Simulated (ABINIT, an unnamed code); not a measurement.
# AgBr (F-43m): Bethe-Salpeter spectra with ABINIT, part 2 of 3

Aim: the absorption spectrum of AgBr (F-43m) with electron-hole interaction, and what each part of the kernel does.

ABINIT 10.8.3 and the unnamed code; LDA and many-body steps on it, plane waves. Known limits of the many-body steps: not at the basis limit; d shell near the gap, gap tends to lie low; no spin-orbit coupling; coarse k mesh; bindings not settled in the k mesh.

So far. Step 5 (Excitons): The lowest state lies at 1.815 eV, 0.253 eV under the direct gap. Step 6 (Triplet (no exchange term)): The lowest triplet lies at 1.802 eV; without spin-orbit coupling triplets are dark, so no spectrum is read.

**7. Beyond Tamm-Dancoff**

Level of this step: Bethe-Salpeter equation on LDA with a scissors shift, plane waves, norm-conserving pseudopotentials (ABINIT).

Contents of run.abi:

```
acell 3*1.0 Angstrom
rprim 
  -0.000000000000 3.119896340000 3.119896340000
  3.119896340000 -0.000000000000 3.119896340000
  3.119896340000 3.119896340000 -0.000000000000
ntypat 2
znucl 47 35
natom 2
typat 1 2
xred 
  0.000000000000 0.000000000000 0.000000000000
  0.750000000000 0.750000000000 0.750000000000
pp_dirpath "pseudos"
pseudos "Ag.upf, Br.upf"
ecut 39
ngkpt 4 4 4
nshiftk 1
shiftk 0 0 0
kptopt 1
chksymbreak 0
istwfk *1
occopt 1
irdwfk 1
optdriver 99
bs_calctype 1
mbpt_sciss 1.282 eV
bs_loband 9
nband 15
bs_exchange_term 1
bs_coulomb_term 11
bs_coupling 1
bs_algorithm 1
bs_freq_mesh 0 6 0.05 eV
zcut 0.15 eV
ecuteps 3.6
ecutwfn 19.5
inclvkb 2
irdscr 1
indata_prefix "in"
outdata_prefix "out"
tmpdata_prefix "tmp"
```

Run with:

```bash
OMP_NUM_THREADS=1 mpirun -n 4 abinit run.abi > log
```

Numbers of over 12 decimals in the logs are rounded to 6 here.

The program printed:

```text
.Version 10.8.3 of ABINIT. v10.8.2 released Aug 2026.

 Symmetries : space group F-4 3 m (#216); Bravais cF (face-center cubic)
[... echo of the input left out ...]
== DATASET  1 ==================================================================
-   mpi_nproc: 4, omp_nthreads: 1 (-1 if OMP is not activated)

--- !DatasetInfo
iteration_state: {dtset: 1, }
dimensions: {natom: 2, nkpt: 8, mband: 15, nsppol: 1, nspinor: 1, nspden: 1, mpw: 1708, }
cutoff_energies: {ecut:  19.5, pawecutdg:  -1.0, }
electrons: {nelect:   2.60000000E+01, charge:   0.00000000E+00, occopt:   1.00000000E+00, tsmear:   1.00000000E-02, }

 Exciton: Calculation of dielectric properties by solving the Bethe-Salpeter equation
 in frequency domain and reciprocal space on a transitions basis set.
 Based on a program developed by L. Reining, V. Olevano, F. Sottile,
 S. Albrecht, and G. Onida. Incorporated in ABINIT by M. Giantomassi.

.Using double precision arithmetic ; gwpc =  8

[... cell and pseudopotentials left out ...]
--------------------------------------------------------------------------------

 ==== K-mesh for the wavefunctions ====
 Number of points in the irreducible wedge :     8
[... list of points left out ...]
 Together with 24 symmetry operations and time-reversal symmetry
 yields    64 points in the full Brillouin Zone.

 ==== Q-mesh for the screening function ====
 Number of points in the irreducible wedge :     8
[... list of points left out ...]
 Together with 24 symmetry operations and time-reversal symmetry
 yields    64 points in the full Brillouin Zone.

 vcoul_init : cutoff-mode = AUXILIARY_FUNCTION
 q-points for optical limit:   1
     1)      0.000010    0.000020    0.000030
 setmesh: FFT mesh size selected  =    24x   24x   24
[...]
q = (  1.083499  0.000000  0.000000) [r.l.u.]
 q = (  0.000000  1.083499  0.000000) [r.l.u.]
 q = (  0.000000  0.000000  1.083499) [r.l.u.]
 q = (  0.000000  0.938338  0.938338) [r.l.u.]
 q = (  0.938338  0.000000  0.938338) [r.l.u.]
 q = (  0.938338  0.938338  0.000000) [r.l.u.]
 Number of electrons calculated from density =   25.9780; Expected =   26.0000
 average of density, n =  0.063381
 r_s =    1.5559
 omega_plasma =   24.2848 [eV]

. Writing resonant excitonic Hamiltonian on file out_BSR; file size=   0.00 [Gb].
. Writing coupling excitonic Hamiltonian on file out_BSC; file size=   0.00 [Gb].
. Direct diagonalization of the full excitonic Hamiltonian, Matrix size= 1280
. Using LAPACK sequential version to solve FHv = ev with H positive definite.
 First excitonic eigenvalue:    1.81 [eV].
 Last  excitonic eigenvalue:   10.58 [eV].

 GW  direct gap       2.07  0.00 [eV]
 EXC direct gap       1.81  0.00 [eV]
 EXC binding energy   0.25  0.00 [eV]

 Excitonic eigenvalues up to the GW energy gap [eV]
641 (  1.81  0.00)
642 (  1.82  0.00)
643 (  1.82  0.00)

 Macroscopic dielectric function:
 omega [eV] <KS_RPA_nlf>  <GW_RPA_nlf>  <BSE>
   0.0000   9.3442   0.0000   5.1137   0.0000   5.8418  -0.0000
   0.0500   9.3650   0.1454   5.1152   0.0092   5.8443   0.0152
   0.1000   9.4280   0.2971   5.1197   0.0185   5.8517   0.0305
[...]
0.4000  10.9135   1.9191   5.2134   0.0790   6.0067   0.1331
   0.4500  11.4095   2.5176   5.2410   0.0906   6.0530   0.1535

 Writing KS-RPA macroscopic dielectric function without local fields to file: out_RPA_NLF_MDF
 Writing GW-RPA macroscopic dielectric function without local fields to file: out_GW_NLF_MDF
 Writing EXC Macroscopic dielectric function to file: out_EXC_MDF

== END DATASET(S) ==============================================================
================================================================================

 -outvars: echo values of variables after computation  --------
           etotal      0.0000000000E+00
            nband          15
             nkpt           8
          spgroup         216
 [... the other variables as echoed above ...]

 Calculation completed.
```

Hardware: 4 MPI ranks of Arm Neoverse N1, shared host.

This step gave:

| Property | Result |
| --- | --- |
| direct gap of the transition levels | 2.068 eV |
| transitions in the window | 640 |
| lowest state | 1.81 eV |
| binding of the lowest state below the direct gap | 0.258 eV |
| Coulomb term of one mesh cell | 0.2409 eV |

The binding is 1.1 times the screened Coulomb term of one mesh cell (0.24 eV), so it is not shown settled.

The lowest state lies at 1.810 eV, 0.258 eV under the direct gap.

Mean over the three Cartesian directions of q; broadening 0.15 eV; transition window only. Limits: finite bands, cutoff and mesh; d shell near the gap, gap tends to lie low; no spin-orbit coupling; exciton not shown settled in the k mesh. ε₂ against photon energy; read off at these points:

| photon energy (eV) | BSE | no electron-hole interaction | Kohn-Sham, no shift |
| --- | --- | --- | --- |
| 0.00 | 0 | 0 | 0 |
| 0.15 | 0.0462 | 0.0279 | 0.462 |
| 0.30 | 0.0960 | 0.0575 | 1.14 |
| 0.50 | 0.176 | 0.103 | 3.35 |
| 0.65 | 0.254 | 0.145 | 8.89 |
| 0.80 | 0.362 | 0.198 | 16.2 |
| 0.95 | 0.521 | 0.270 | 7.39 |
| 1.15 | 0.897 | 0.416 | 2.36 |
| 1.30 | 1.47 | 0.601 | 1.31 |
| 1.45 | 2.72 | 0.918 | 0.856 |
| 1.60 | 6.17 | 1.54 | 0.648 |
| 1.75 | 15.9 | 3.01 | 0.565 |
| 1.80 | 18.7 | 3.95 | 0.557 |
| 1.95 | 10.6 | 10.2 | 0.594 |
| 2.10 | 4.20 | 15.7 | 0.754 |
| 2.25 | 2.12 | 6.68 | 1.18 |
| 2.40 | 1.30 | 2.85 | 2.42 |
| 2.55 | 0.941 | 1.54 | 5.88 |
| 2.75 | 0.768 | 0.891 | 3.78 |
| 2.90 | 0.802 | 0.693 | 1.68 |
| 3.05 | 1.03 | 0.613 | 1.06 |
| 3.20 | 1.72 | 0.624 | 0.954 |
| 3.40 | 5.29 | 0.826 | 1.50 |
| 3.50 | 6.91 | 1.09 | 2.47 |
| 3.55 | 5.97 | 1.30 | 3.27 |
| 3.70 | 2.60 | 2.72 | 4.09 |
| 3.85 | 1.31 | 6.34 | 1.95 |
| 4.00 | 0.874 | 4.62 | 1.34 |
| 4.20 | 0.780 | 1.58 | 1.58 |
| 4.35 | 1.02 | 1.05 | 2.72 |
| 4.50 | 1.85 | 0.986 | 2.02 |
| 4.65 | 3.37 | 1.35 | 1.24 |
| 4.70 | 3.67 | 1.64 | 1.18 |
| 4.80 | 3.17 | 2.76 | 1.27 |
| 5.00 | 1.47 | 3.82 | 2.68 |
| 5.15 | 1.42 | 1.82 | 5.26 |
| 5.30 | 2.11 | 1.35 | 3.43 |
| 5.45 | 2.48 | 1.48 | 2.29 |
| 5.65 | 1.20 | 2.83 | 2.19 |
| 5.80 | 1.20 | 1.87 | 1.60 |
| 5.95 | 1.95 | 1.22 | 1.95 |

**8. Dielectric constant by perturbation theory**

This step: unnamed code; DFT, LDA, linear response to an electric field, plane waves, PAW.

The response to a uniform field gives ε∞, a yardstick for the screening that GW builds on its mesh.

Contents of input.yaml:

```yaml
crystal:
  lattice:
    - [0.0, 3.11989634, 3.11989634]
    - [3.11989634, 0.0, 3.11989634]
    - [3.11989634, 3.11989634, 0.0]
  atoms:
    - { symbol: Ag, position: [0.0, 0.0, 0.0] }
    - { symbol: Br, position: [0.75, 0.75, 0.75] }
kpoints:
  mp_grid: { grid: [6, 6, 6] }
hamiltonian:
  xc: lda
scf:
  occupations: { method: fixed }
dielectric: {}
```

Run with:

```bash
dft run input.yaml --threads 4 --pin off --max-ram 5529MiB --backend cpu --events-out ev --progress --plain --runs-dir out
```

The program printed:

```text
Engine: dft, aarch64-unknown-linux-gnu
Pseudopotentials: kind: paw
Pseudopotential: Ag, paw, valence charge 19, recommended cutoff 420 eV (normal), Ag.paw
Pseudopotential: Br, paw, valence charge 7, recommended cutoff 420 eV (normal), Br.paw
Functional definition: SPW92
  exchange = slater_x
  correlation = pw_c
Crystal: 2 atoms, lattice volume = 60.737 Å³
[...]
site 0:
         1.33924    0.00000   -0.00000
        -0.00000    1.33924    0.00000
        -0.00000    0.00000    1.33924
    site 1:
        -1.33924   -0.00000    0.00000
         0.00000   -1.33924   -0.00000
         0.00000   -0.00000   -1.33924
  Z* charge neutrality: 4.260e-4 e pre-enforcement
  solved inside a basis spanned on kpoints, on 8×8×8 k-points transformed towards the longest dipole: ε∞ is read to err by 1.3e-2, Z* by 2.0e-2 e (field_mesh: kpoints solves on kpoints); Z* is corrected for what the basis lacks
[key lines of the parts left out:]
SCF converged after 8 iterations
Free energy (F): -10152.337086 eV
Fermi energy:    4.635853 eV
```

It took 17 s on 4 threads; peak memory 0.51 GiB; 60 s of CPU time.

The field response gives a mean ε∞ of 5.04, which the model screening below takes as its input.

**9. Model screening**

This step: ABINIT 10.8.3; Bethe-Salpeter equation on LDA with a scissors shift, plane waves, norm-conserving pseudopotentials.

run.abi: that of step 7 with these lines changed.

```diff
@@ -26,9 +26,9 @@
 mbpt_sciss 1.282 eV
-bs_loband 9
+bs_loband 6
 nband 15
 bs_exchange_term 1
-bs_coulomb_term 11
-bs_coupling 1
-bs_algorithm 1
-bs_freq_mesh 0 6 0.05 eV
+bs_coulomb_term 21
+bs_coupling 0
+bs_algorithm 2
+bs_freq_mesh 0 8 0.05 eV
 zcut 0.15 eV
@@ -37,3 +37,6 @@
 inclvkb 2
-irdscr 1
+mdf_epsinf 5.04
+irdden 1
+bs_haydock_niter 300
+bs_haydock_tol -0.02 0
 indata_prefix "in"
```

Run with:

```bash
OMP_NUM_THREADS=1 mpirun -n 4 abinit run.abi > log
```

The program printed:

```text
.Version 10.8.3 of ABINIT. v10.8.2 released Aug 2026.

 Symmetries : space group F-4 3 m (#216); Bravais cF (face-center cubic)
[... echo of the input left out ...]
== DATASET  1 ==================================================================
-   mpi_nproc: 4, omp_nthreads: 1 (-1 if OMP is not activated)

--- !DatasetInfo
iteration_state: {dtset: 1, }
dimensions: {natom: 2, nkpt: 8, mband: 15, nsppol: 1, nspinor: 1, nspden: 1, mpw: 1708, }
cutoff_energies: {ecut:  19.5, pawecutdg:  -1.0, }
[...]
0.0500   9.8700   0.1455   5.5446   0.0093   6.8193   0.0229
   0.1000   9.9331   0.2974   5.5492   0.0187   6.8303   0.0460
[...]
0.4000  11.4200   1.9203   5.6438   0.0798   7.0646   0.2068
   0.4500  11.9165   2.5190   5.6717   0.0914   7.1359   0.2409

== END DATASET(S) ==============================================================
================================================================================

 -outvars: echo values of variables after computation  --------
           etotal      0.0000000000E+00
            nband          15
             nkpt           8
          spgroup         216
 [... the other variables as echoed above ...]

 Calculation completed.
```

This step gave:

```
direct gap of the transition levels : 2.068 eV
transitions in the window           : 1024
Coulomb term of one mesh cell       : 0.5158 eV
```

**10. Empty states on the mesh, 6×6×6 mesh, 27 bands**

This step: DFT, LDA, plane waves, norm-conserving pseudopotentials.

Contents of run.abi:

```
acell 3*1.0 Angstrom
rprim 
  -0.000000000000 3.119896340000 3.119896340000
  3.119896340000 -0.000000000000 3.119896340000
  3.119896340000 3.119896340000 -0.000000000000
ntypat 2
znucl 47 35
natom 2
typat 1 2
xred 
  0.000000000000 0.000000000000 0.000000000000
  0.750000000000 0.750000000000 0.750000000000
pp_dirpath "pseudos"
pseudos "Ag.upf, Br.upf"
ecut 39
ngkpt 6 6 6
nshiftk 1
shiftk 0.11 0.21 0.31
kptopt 3
chksymbreak 0
iscf -2
irdden 1
istwfk *1
nband 27
nbdbuf 4
tolwfr 1e-09
nstep 60
prtvol 0
indata_prefix "in"
outdata_prefix "out"
tmpdata_prefix "tmp"
```

The program printed:

```text
.Version 10.8.3 of ABINIT. v10.8.2 released Aug 2026.

 Symmetries : space group F-4 3 m (#216); Bravais cF (face-center cubic)
[... echo of the input left out ...]
== DATASET  1 ==================================================================
-   mpi_nproc: 4, omp_nthreads: 1 (-1 if OMP is not activated)

--- !DatasetInfo
iteration_state: {dtset: 1, }
dimensions: {natom: 2, nkpt: 216, mband: 27, nsppol: 1, nspinor: 1, nspden: 1, mpw: 4786, }
cutoff_energies: {ecut:  39.0, pawecutdg:  -1.0, }
[...]
-0.01139   -0.01127    0.07493    0.07797    0.07837    0.11222    0.33576    0.33931
   0.33953    0.48084    0.50165    0.51003    0.54764    0.55026    0.55843    0.61907
   0.86113    0.86452    0.87077
 prteigrs : prtvol=0 or 1, do not print more k-points.

== END DATASET(S) ==============================================================
================================================================================

 -outvars: echo values of variables after computation  --------
            nband          27
             nkpt         216
          spgroup         216
 [... the other variables as echoed above ...]

 Calculation completed.
```

This step gave:

```
gap                                                           : 0.9211 eV
k of the valence top                                          : 0.0183, 0.035, 0.0517
k of the conduction bottom                                    : 0.0183, 0.035, 0.0517
least direct gap                                              : 0.9211 eV
k points computed                                             : 216
lowest point of the top converged band, above the valence top : 13.06 eV
```

On this mesh the gap is 0.921 eV.

**11. Denser, shifted k mesh (6×6×6)**

This step: Bethe-Salpeter equation on LDA with a scissors shift, plane waves, norm-conserving pseudopotentials.

run.abi: that of step 10 with these lines changed.

```diff
@@ -20,10 +20,23 @@
 chksymbreak 0
-iscf -2
+istwfk *1
+occopt 1
+irdwfk 1
+optdriver 99
+bs_calctype 1
+mbpt_sciss 1.282 eV
+bs_loband 6
+nband 15
+bs_exchange_term 1
+bs_coulomb_term 21
+bs_coupling 0
+bs_algorithm 2
+bs_freq_mesh 0 8 0.05 eV
+zcut 0.15 eV
+ecuteps 3
+ecutwfn 19.5
+inclvkb 2
+mdf_epsinf 5.04
 irdden 1
-istwfk *1
-nband 27
-nbdbuf 4
-tolwfr 1e-09
-nstep 60
-prtvol 0
+bs_haydock_niter 300
+bs_haydock_tol -0.02 0
 indata_prefix "in"
```

The program printed:

```text
.Version 10.8.3 of ABINIT. v10.8.2 released Aug 2026.

 Symmetries : space group F-4 3 m (#216); Bravais cF (face-center cubic)
[... echo of the input left out ...]
== DATASET  1 ==================================================================
-   mpi_nproc: 4, omp_nthreads: 1 (-1 if OMP is not activated)

--- !DatasetInfo
iteration_state: {dtset: 1, }
dimensions: {natom: 2, nkpt: 216, mband: 15, nsppol: 1, nspinor: 1, nspden: 1, mpw: 1708, }
cutoff_energies: {ecut:  19.5, pawecutdg:  -1.0, }
[...]
0.0500   4.4393   0.0148   3.4021   0.0020   3.8746   0.0039
   0.1000   4.4462   0.0300   3.4031   0.0040   3.8765   0.0078
[...]
0.4000   4.5995   0.1587   3.4234   0.0167   3.9161   0.0332
   0.4500   4.6494   0.1953   3.4293   0.0190   3.9277   0.0380

== END DATASET(S) ==============================================================
================================================================================

 -outvars: echo values of variables after computation  --------
           etotal      0.0000000000E+00
            nband          15
             nkpt         216
          spgroup         216
 [... the other variables as echoed above ...]

 Calculation completed.
```

This step gave:

```
direct gap of the transition levels : 2.204 eV
transitions in the window           : 3456
Coulomb term of one mesh cell       : 0.3439 eV
```

The ε₂ has structure finer than the step of the table below, so its rows give means over 0.2 eV, whole bins alone (the curve runs from 0 to 7.95 eV). Peaks (eV: height): BSE 1.85: 2.82, 2.55: 2.46, 4.05: 2.71, 6.40: 4.81, 7.20: 6.25; no electron-hole interaction 2.20: 2.02; Kohn-Sham, no shift 0.95: 2.02, 6.80: 5.93.

Mean over the three Cartesian directions of q; broadening 0.15 eV; transition window only. Limits: finite bands, cutoff and mesh; d shell near the gap, gap tends to lie low; no spin-orbit coupling; exciton not shown settled in the k mesh. The ε₂ by photon energy; means over each step:

| photon energy (eV) | BSE | no electron-hole interaction | Kohn-Sham, no shift |
| --- | --- | --- | --- |
| 0.2 | 0.0156 | 0.00799 | 0.0622 |
| 0.4 | 0.0327 | 0.0165 | 0.158 |
| 0.6 | 0.0533 | 0.0260 | 0.388 |
| 0.8 | 0.0807 | 0.0374 | 1.20 |
| 1.0 | 0.122 | 0.0522 | 1.71 |
| 1.2 | 0.193 | 0.0729 | 0.804 |
| 1.4 | 0.350 | 0.105 | 0.764 |
| 1.6 | 0.838 | 0.165 | 1.38 |
| 1.8 | 2.30 | 0.305 | 1.55 |
| 2.0 | 1.95 | 0.785 | 1.72 |
| 2.2 | 1.06 | 1.82 | 1.60 |
| 2.4 | 1.62 | 1.13 | 1.23 |
| 2.6 | 2.36 | 0.696 | 1.15 |
| 2.8 | 2.29 | 1.15 | 1.30 |
| 3.0 | 2.03 | 1.52 | 1.61 |
| 3.2 | 1.54 | 1.69 | 2.03 |
| 3.4 | 1.38 | 1.71 | 2.12 |
| 3.6 | 1.69 | 1.37 | 2.00 |
| 3.8 | 2.15 | 1.16 | 2.08 |
| 4.0 | 2.65 | 1.23 | 1.98 |
| 4.2 | 2.48 | 1.46 | 2.27 |
| 4.4 | 2.00 | 1.87 | 2.29 |
| 4.6 | 1.98 | 2.18 | 2.13 |
| 4.8 | 1.78 | 1.97 | 1.94 |
| 5.0 | 1.84 | 2.12 | 1.74 |
| 5.2 | 1.99 | 1.99 | 1.96 |
| 5.4 | 1.91 | 2.14 | 2.80 |
| 5.6 | 1.94 | 2.33 | 3.41 |
| 5.8 | 2.18 | 2.23 | 3.11 |
| 6.0 | 2.33 | 2.00 | 3.30 |
| 6.2 | 3.58 | 1.83 | 4.53 |
| 6.4 | 4.70 | 1.77 | 5.69 |
| 6.6 | 4.23 | 2.43 | 5.90 |
| 6.8 | 4.21 | 3.25 | 5.88 |
| 7.0 | 5.68 | 3.31 | 5.13 |
| 7.2 | 6.15 | 3.06 | 4.44 |
| 7.4 | 5.38 | 3.96 | 3.92 |
| 7.6 | 4.34 | 5.33 | 3.23 |
| 7.8 | 3.58 | 5.88 | 2.67 |

**12. Empty states on the mesh, 6×6×6 mesh, 27 bands**

This step: DFT, LDA, plane waves, norm-conserving pseudopotentials.

run.abi: that of step 11 with these lines changed.

```diff
@@ -20,23 +20,10 @@
 chksymbreak 0
+iscf -2
+irdden 1
 istwfk *1
-occopt 1
-irdwfk 1
-optdriver 99
-bs_calctype 1
-mbpt_sciss 1.282 eV
-bs_loband 6
-nband 15
-bs_exchange_term 1
-bs_coulomb_term 21
-bs_coupling 0
-bs_algorithm 2
-bs_freq_mesh 0 8 0.05 eV
-zcut 0.15 eV
-ecuteps 3
-ecutwfn 19.5
-inclvkb 2
-mdf_epsinf 5.04
-irdden 1
-bs_haydock_niter 300
-bs_haydock_tol -0.02 0
+nband 27
+nbdbuf 4
+tolwfr 1e-09
+nstep 60
+prtvol 0
 indata_prefix "in"
```

The program printed:

```text
.Version 10.8.3 of ABINIT. v10.8.2 released Aug 2026.

 Symmetries : space group F-4 3 m (#216); Bravais cF (face-center cubic)
[... echo of the input left out ...]
== DATASET  1 ==================================================================
-   mpi_nproc: 4, omp_nthreads: 1 (-1 if OMP is not activated)

--- !DatasetInfo
iteration_state: {dtset: 1, }
dimensions: {natom: 2, nkpt: 216, mband: 27, nsppol: 1, nspinor: 1, nspden: 1, mpw: 4786, }
cutoff_energies: {ecut:  39.0, pawecutdg:  -1.0, }
[...]
-0.01139   -0.01127    0.07493    0.07797    0.07837    0.11222    0.33576    0.33931
   0.33953    0.48084    0.50165    0.51003    0.54764    0.55026    0.55843    0.61907
   0.86113    0.86452    0.87077
 prteigrs : prtvol=0 or 1, do not print more k-points.

== END DATASET(S) ==============================================================
================================================================================

 -outvars: echo values of variables after computation  --------
            nband          27
             nkpt         216
          spgroup         216
 [... the other variables as echoed above ...]

 Calculation completed.
```

Numbers from this step:

- gap: 0.9211 eV
- k of the valence top: 0.0183, 0.035, 0.0517
- k of the conduction bottom: 0.0183, 0.035, 0.0517
- least direct gap: 0.9211 eV
- k points computed: 216
- lowest point of the top converged band, above the valence top: 13.06 eV

On this mesh the gap is 0.921 eV.

(Continued in part 3 of 3.)

[Paths, hosts, dates, memory and timing lines, banners, echoed tables and standing remarks are left out of the program output.]

[Logs are printed without paths, hosts, clocks, repeated set-up lines and the standing remarks that a program may print on its own settings, such as how far it seeks lower states.]

[Runs of the session that timed out or met a known fault of the program may be left out.]

[Hosts, paths, dates, database ids (printed as entryN), source tags and the programs' standing remarks are cut or masked in the printed files.]

[G0W0 gaps are taken among the corrected bands and points alone; a level outside them can change the order at an edge.]

[Where the unnamed code stands beside ABINIT at settings called matched, ABINIT's density can come from a denser mesh and the files from another edition; pairs whose starting gaps differed by over 0.03 eV were left out, so agreement reads better than it is.]
